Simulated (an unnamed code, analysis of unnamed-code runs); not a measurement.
# The substitutional impurity S_Si in Si (Fd-3m) at charge −1, part 2 of 2

Aim: the structure, spin and electronic states of S_Si in Si (Fd-3m) with charge −1. The model is a cell of 64 host atoms with 1 Si taken out and 1 S put in.

unnamed code; plane-wave PAW DFT, r2SCAN; relaxation and single points of a defect supercell at fixed charge in a uniform background.

So far: Starting point; Relaxing the atoms, r2SCAN.

## (2) Relaxing the atoms, r2SCAN (continued)

Level of this step: plane-wave PAW DFT, r2SCAN; relaxation of all atoms of a defect supercell at fixed charge in a uniform background (unnamed code).

Relaxation path:

```
step  energy less that of the first step (eV)  largest force component (eV/Å)
   1                                   0.0000                          1.5435
   2                                  -1.2281                          0.4990
   3                                  -1.3550                          0.2115
   4                                  -1.3732                          0.0629
   5                                  -1.3757                          0.0753
   6                                  -1.3794                          0.0307
   7                                  -1.3769                          0.0571
   8                                  -1.3800                          0.0058
```

Relaxation step 7 was tried and not accepted.

The atoms that moved most (Å, from the sites as typed, ahead of the random displacement, the mean shift of all atoms taken out):

| atom | dx | dy | dz | length |
| --- | --- | --- | --- | --- |
| Si16 | -0.142 | -0.142 | 0.142 | 0.246 |
| S57 | 0.108 | 0.110 | -0.110 | 0.189 |
| Si23 | -0.032 | 0.068 | -0.068 | 0.102 |
| Si61 | 0.067 | 0.066 | 0.032 | 0.099 |
| Si38 | 0.067 | -0.031 | -0.066 | 0.099 |
| Si42 | 0.006 | -0.023 | 0.023 | 0.033 |
| Si12 | -0.023 | -0.023 | -0.006 | 0.033 |
| Si27 | -0.023 | 0.006 | 0.023 | 0.033 |

The largest force component ends at 0.0058 eV/Å, within the tolerance of 0.01 eV/Å. The energy fell by 1.38 eV, counted from the randomly displaced start.

Neighbours of S57 at the end:

```
atom  distance (Å)
Si38         2.395
Si61         2.395
Si23         2.395
Si16         2.793
Si60         3.702
Si50         3.702
Si51         3.702
Si28         3.837
Si19         3.838
Si34         3.838
Si58         3.838
Si44         3.839
Si59         3.839
```

## (3) Levels and charges at this geometry

Defect states can disperse in a cell of this size, so the energy is taken again at a 2×2×2 shifted mesh, on the relaxed structure. This run also reports how far each state near the gap is spread, and the spin density at the nuclei.

The sampling is now a 2×2×2 shifted mesh.

File qm1_M1.point/input.yaml:

```yaml
crystal:
  checkpoint: "../qm1_M1.relax_smeared.run"
  host: checkpoint
total_charge: -1
basis:
  ecutwfc: 500
  xc_grid: 2
hamiltonian:
  xc: r2scan
kpoints:
  mp_grid: { grid: [2, 2, 2], shift: [0.5, 0.5, 0.5] }
magnetization:
  spin_polarized: true
  initial_magnetization: 1
  spin_locking: { lock_magnetization: hard }
scf:
  occupations: { method: fermi_dirac, width: 0.01 }
  max_iter: 100
output:
  forces: true
  eigenvalues: true
  charged_corrections:
    epsilon: 13.23
    static_epsilon: 13.23
    defect_position: [0.5, 0.5, 0.5]
  eigenstates: { localisation: true }
  populations: true
  efg: {}
checkpoint:
  read: "../qm1_M1.relax_smeared.run"
  write: "../qm1_M1.point.run"
  compress: false
  write_wavefunctions: false
  write_every: 100000
```

The run is started by

```console
$ dft run input.yaml --threads 4 --pin off --max-ram 8478MiB --backend cpu --events-out ev --progress --plain --runs-dir out
```

Numbers of over 12 decimals in the logs are rounded to 6 here.

The program printed:

```text
[...]
crystal.checkpoint: the structure is that of <dir>, a `relax` run, at its step 8: its result, under r2scan at a charge of -1 e; 64 atoms read, 0 with a starting moment; crystal.structure_sha256 for this input is
[...]
Crystal: 64 atoms, lattice volume = 1290.932 Å³
Basis set: ecut = 500 eV, 32795 PW (Γ), exchange–correlation on 160×160×160 points (8 copies of the dense FFT grid, shifted against one another)
Bands: 194, of which v1, the nominal top of the filled ones, is band 130 counted from 1 (129 counted from 0)
Symmetry: 1 space group operations
[...]
k-points: 4 of 8 (time reversal used)
[...]
Stability of the state it starts from, as read at its close in the collinear treatment: not read, because the mixer in use, unlike msr1, does not test its closes by its own steps (another_mixer); its run was given moments
Starting moments: Σ|m| = 1 μB on 64 of 64 sites; this step starts from the density that it was given
[...]
SCF iter   1: F=—  HF=-41158.381521 eV  |F-HF|=—  |Δ(HF+E_count)|=         —  Δρ=1.39e-3 (↑1.39e-3 ↓1.30e-3)  dr2=1.43e-1  dr2_τ=3.31e-4  dr2_m=1.42e-3  M=1.000 μB ∫|m|=1.192 μB  β_m=1.20  ethr=5.81e-5  ⟨swp⟩=7.0  Hψ=10972  notcnv=0
[...]
spin=Collinear: Resta preconditioning applied to the charge; magnetization (m = ρ↑ − ρ↓) channel mixes plain (no charge-response kernel on spin).
SCF iter   2: F=—  HF=-41158.376381 eV  |F-HF|=—  |Δ(HF+E_count)|=   5.14e-3  Δρ=9.84e-4 (↑9.84e-4 ↓9.58e-4)  dr2=7.49e-2  dr2_τ=5.38e-5  dr2_m=1.56e-4  M=1.000 μB ∫|m|=1.170 μB  β_m=1.20  ethr=5.53e-5  ⟨swp⟩=2.5  Hψ=2479  notcnv=0  κ⁻¹=1.0e0(r=1)
[...]
SCF iter  12: F=-41158.365758 eV  HF=-41158.365758 eV  |F-HF|=3.20e-10  |Δ(HF+E_count)|=   1.37e-8  Δρ=3.34e-7 (↑3.34e-7 ↓3.13e-7)  dr2=6.72e-9  dr2_τ=1.39e-11  dr2_m=8.45e-11  M=1.000 μB ∫|m|=1.192 μB  ethr=9.37e-12  ⟨swp⟩=3.0  Hψ=3656  notcnv=0
SCF 1 converged in 12 iterations: F = -41158.365758 eV  dr2 = 6.72e-9
[...]
this state was not tested for a lower state beside it, because the mixer in use, unlike msr1, does not test its closes by its own steps (another_mixer; see scf.mixing.algorithm and scf.lower_state_search)
SCF converged after 12 iterations
Magnetization: 1.0000 μB (130.0000 up, 129.0000 down)
Absolute magnetization: 1.1944 μB (∫|ρ↑−ρ↓|, with the PAW one-centre terms)
[...]
Per-site moments (μB) at R_I (Å): [(3.383207135906795e-5, 0.974655), (0.00221402, 0.970934), (0.00221419, 0.970921), [... 61 left out ...]
Free energy (F): -41158.365758 eV
[...]
Internal energy: -41158.364816 eV  (E = F + TS)
E sigma→0 (E₀):  -41158.365287 eV
Entropy (-TS):   -0.000942 eV (-0.015 meV/atom)
Fermi energy:    7.117341 (↑ 7.122856, ↓ 6.976301) eV
[...]
--- Forces (eV/Å), atoms counted from 1 ---
  atom   1  Si    -0.01231842    -0.01335886     0.01264589
  atom   2  Si    -0.00422728     0.03423098    -0.04710869
  [... 13 atoms left out ...]
  atom  16  Si     0.06281721     0.06539900    -0.06554878
  [... 2 atoms left out ...]
  atom  19  Si     0.02650534    -0.08520049    -0.09166747
  [... 3 atoms left out ...]
  atom  23  Si     0.15763597    -0.15644322     0.15582435
  [... 4 atoms left out ...]
  atom  28  Si     0.02645930     0.09131413     0.08463861
  [... 9 atoms left out ...]
  atom  38  Si    -0.15222787     0.15847600     0.15227938
  [... 5 atoms left out ...]
  atom  44  Si     0.09139519     0.02672630     0.08398683
  [... 12 atoms left out ...]
  atom  57  S      0.03452985     0.03206834    -0.03219697
  atom  58  Si    -0.08643987     0.09171262    -0.02650414
  atom  59  Si     0.09125322    -0.08477517    -0.02722382
  [... 1 atom left out ...]
  atom  61  Si    -0.15253996    -0.15262482    -0.15890576
  [... 3 atoms left out ...]
  max |Σ_I F_I| component: 1.23e-2 eV/Å
--- PAW observables at the nuclei: V_zz in 10²¹ V/m², potentials from the cell's mean, atoms counted from 1 ---
  [... 30 lines on atoms farther from the defect left out ...]
  atom  16  Si V_zz =    +4.803949   η = 0.0008   by run symmetry: allowed
            electrostatic potential = -1357.911834 V   contact ρ = 12791.388556 e/Å³   contact ρ_s (e/Å³): all electrons +1.619993, valence +1.515126
  [... 4 lines on atoms farther from the defect left out ...]
  atom  19  Si V_zz =    +0.526690   η = 0.0485   by run symmetry: allowed
[...]
atom  23  Si V_zz =    +6.675115   η = 0.0450   by run symmetry: allowed
[...]
atom  28  Si V_zz =    +0.526836   η = 0.0469   by run symmetry: allowed
[...]
atom  38  Si V_zz =    +6.663733   η = 0.0439   by run symmetry: allowed
[...]
atom  44  Si V_zz =    +0.529862   η = 0.0422   by run symmetry: allowed
[...]
atom  57  S  V_zz =    -8.130845   η = 0.0010   by run symmetry: allowed
[...]
atom  58  Si V_zz =    +0.524904   η = 0.0480   by run symmetry: allowed
[...]
atom  59  Si V_zz =    +0.529665   η = 0.0442   by run symmetry: allowed
[...]
atom  61  Si V_zz =    +6.665567   η = 0.0437   by run symmetry: allowed
[...]
--- Charged-cell corrections in eV (Makov–Payne, q = -1.000 e, ε = 13.230) ---
[...]
E_corr1          = +0.141807  (monopole, q²α_M/2εL)
[...]
--- Band table (eV; the first three rows and the last of 8) ---
[...]
[... further k-points left out ...]
--- Löwdin populations: 64 sites ---
  site symbol       q [e]    m [muB]
     0     Si      3.9779     0.0000
     1     Si      3.9716     0.0081
  [... 13 atoms left out ...]
    15     Si      4.0123     0.3026
  [... 2 atoms left out ...]
    18     Si      3.9692     0.0119
  [... 3 atoms left out ...]
    22     Si      3.8691     0.0149
  [... 4 atoms left out ...]
    27     Si      3.9692     0.0119
  [... 9 atoms left out ...]
    37     Si      3.8689     0.0150
  [... 5 atoms left out ...]
    43     Si      3.9692     0.0119
  [... 12 atoms left out ...]
    56      S      6.1490     0.0499
    57     Si      3.9692     0.0119
    58     Si      3.9692     0.0119
  [... 1 atom left out ...]
    60     Si      3.8689     0.0150
  [... 3 atoms left out ...]
  spilling = 0.010999 (of n_electrons = 259.000000)
```

Wall time 4.8 min (4 threads of Arm Neoverse V1, shared host); peak memory 6.6 GiB; 19 min of CPU time.

Under r2SCAN at a 2×2×2 shifted mesh the largest force component on this structure is 0.16 eV/Å, so it isn't at rest in these settings.

From eigenstates.tsv, first k-point; energies on the run's zero. The participation number counts the atoms that a state is spread over, of 64; bands count from 0.

```
spin  band  energy (eV)  occupation  participation  largest share on  share
down   123        5.170        1.00           49.7               Si1   0.05
down   124        5.180        1.00           50.9               Si1   0.04
down   125        5.243        1.00           54.4              Si17   0.03
down   126        5.691        1.00           61.0              Si33   0.02
down   127        5.705        1.00           62.1               Si9   0.02
down   128        6.792        1.00           27.6              Si16   0.11
down   129        7.161        0.00           60.4              Si16   0.03
down   130        7.210        0.00           62.9              Si58   0.02
down   131        7.396        0.00           54.2              Si61   0.05
down   132        7.493        0.00           50.3              Si16   0.07
down   133        7.602        0.00           61.4              Si23   0.03
  up   124        5.167        1.00           50.6               Si1   0.05
  up   125        5.233        1.00           54.5              Si17   0.03
  up   126        5.681        1.00           61.0              Si25   0.02
  up   127        5.689        1.00           62.2               Si9   0.02
  up   128        6.612        1.00           15.4              Si16   0.21
  up   129        7.077        0.99           50.4               S57   0.05
  up   130        7.199        0.00           63.1              Si58   0.02
  up   131        7.330        0.00           51.5              Si16   0.06
  up   132        7.420        0.00           51.1              Si23   0.04
  up   133        7.587        0.00           61.5              Si23   0.03
  up   134        7.691        0.00           55.2              Si49   0.03
```

Under r2SCAN at the first k-point of a 2×2×2 shifted mesh, the highest filled state is spin up, spread over 50 of 64 atoms, and the lowest empty one, 0.08 eV above it, is spin down, spread over 60 of 64 atoms.

Valence electrons by atom (Löwdin), nearest atoms first, with the excess over far atoms of the same element, which can also hold differences between inequivalent host sites (the log counts sites from 0):

```csv
atom,distance from the centre (Å),electrons,excess
S57,0.19,6.149,-
Si61,2.44,3.869,-0.104
Si38,2.46,3.869,-0.105
Si23,2.46,3.869,-0.104
Si16,2.60,4.012,0.039
Si58,3.82,3.969,-0.004
Si59,3.82,3.969,-0.004
Si28,3.83,3.969,-0.004
```

The largest moments in the atoms' spheres: Si16 0.10, S57 0.04, Si61 0.01, Si38 0.01, Si23 0.01, Si48 0.01 μB.

Contact couplings A = (2/3) μ0 ge μB gN μN ρs / (2S h), for each element's most abundant magnetic isotope:

```csv
atom,isotope,distance from the centre (Å),contact spin density (e/Å³),A (MHz)
Si16,29Si,2.60,1.62,-213.3
S57,33S,0.19,0.868,44.2
Si48,29Si,4.51,0.289,-38.0
Si8,29Si,4.52,0.289,-38.0
Si32,29Si,4.51,0.289,-38.0
Si61,29Si,2.44,0.200,-26.4
Si38,29Si,2.46,0.200,-26.4
Si23,29Si,2.46,0.199,-26.2
Si40,29Si,5.92,0.151,-19.9
Si24,29Si,5.92,0.151,-19.9
```

From the caveats of place-levels on the r2SCAN run of this state at a 2×2×2 shifted mesh, each cut to its opening words:

- charge −1 (1 μB): it parts from the run at its places by a charge that spreads by about 2.5 Å along one vector (1.9 Å or more is wide), by the spins about the atoms, where the [...]
- charge −1 (1 μB): a band-filling correction moves a carrier to the host's band edge, which changes its energy by -0.310 eV
- charge −1 (1 μB): flagged: stability check not made

## (4) Results

- charge: −1
- total moment: 1.00 μB, locked in the input
- energy gained in the first finished relaxation of this state as set up: 1.38 eV, from the randomly displaced start
- largest displacement from the ideal sites: 0.25 Å
- neighbours of S57: Si 2.39, Si 2.39, Si 2.40, Si 2.79, Si 3.70, Si 3.70, Si 3.70 Å
- move of S57 off its site: 0.19 Å
- highest filled state at the first k-point: spin up, spread over 50 of 64 atoms
- lowest empty state at the first k-point: 0.08 eV above it, spin down, spread over 60 of 64 atoms

In words: At charge −1 the cell relaxes by 1.38 eV from its start (a figure that depends in part on that start) in its first finished relaxation; after the last one (r2SCAN) atoms stand up to 0.25 Å from the ideal sites; at the first k-point the highest filled state is spread over 50 of 64 atoms and the lowest empty one lies 0.08 eV above it. place-levels (r2SCAN) holds charge −1 at 1 μB, and puts (0/−1) at 0.87 eV (with band filling) above the valence top, with a gap of 0.77 eV. The energy fell by 1.380 eV from the randomly displaced start; against the sites as typed, Si16 ends farthest off, by 0.25 Å, once the mean shift is taken out. Against a neutral run at the same places, place-levels reads the difference in charge as wide (2.49 Å where it is widest against the cell, wide from 1.89 Å); the carrier so read can be that of either run. Under r2SCAN at a 2×2×2 shifted mesh, the place-levels run that reads this state adds a band-filling term of -0.31 eV, which it does where it finds carriers beyond a band edge of the host. Under r2SCAN the spin or a carrier reads as spread out; as far as it is, those hyperfine couplings shrink as the cell grows and aren't those of a centre alone. Keep in mind: r2SCAN makes the gap too small and tends to spread out bound carriers; force components of up to 0.16 eV/Å remain in a run at the final settings.

[Logs are printed without paths, hosts, clocks, repeated set-up lines and the standing remarks that a program may print on its own settings, such as how far it seeks lower states.]

[Hosts, paths, dates, database ids (printed as entryN), source tags and the programs' standing remarks are cut or masked in the printed files.]

[A defect's name tells the site on which it was built; relaxed atoms can leave that site.]

[For some hosts the program warned that the k-mesh of the response run may be too coarse for force constants and the static dielectric constant; such warnings are not shown here.]
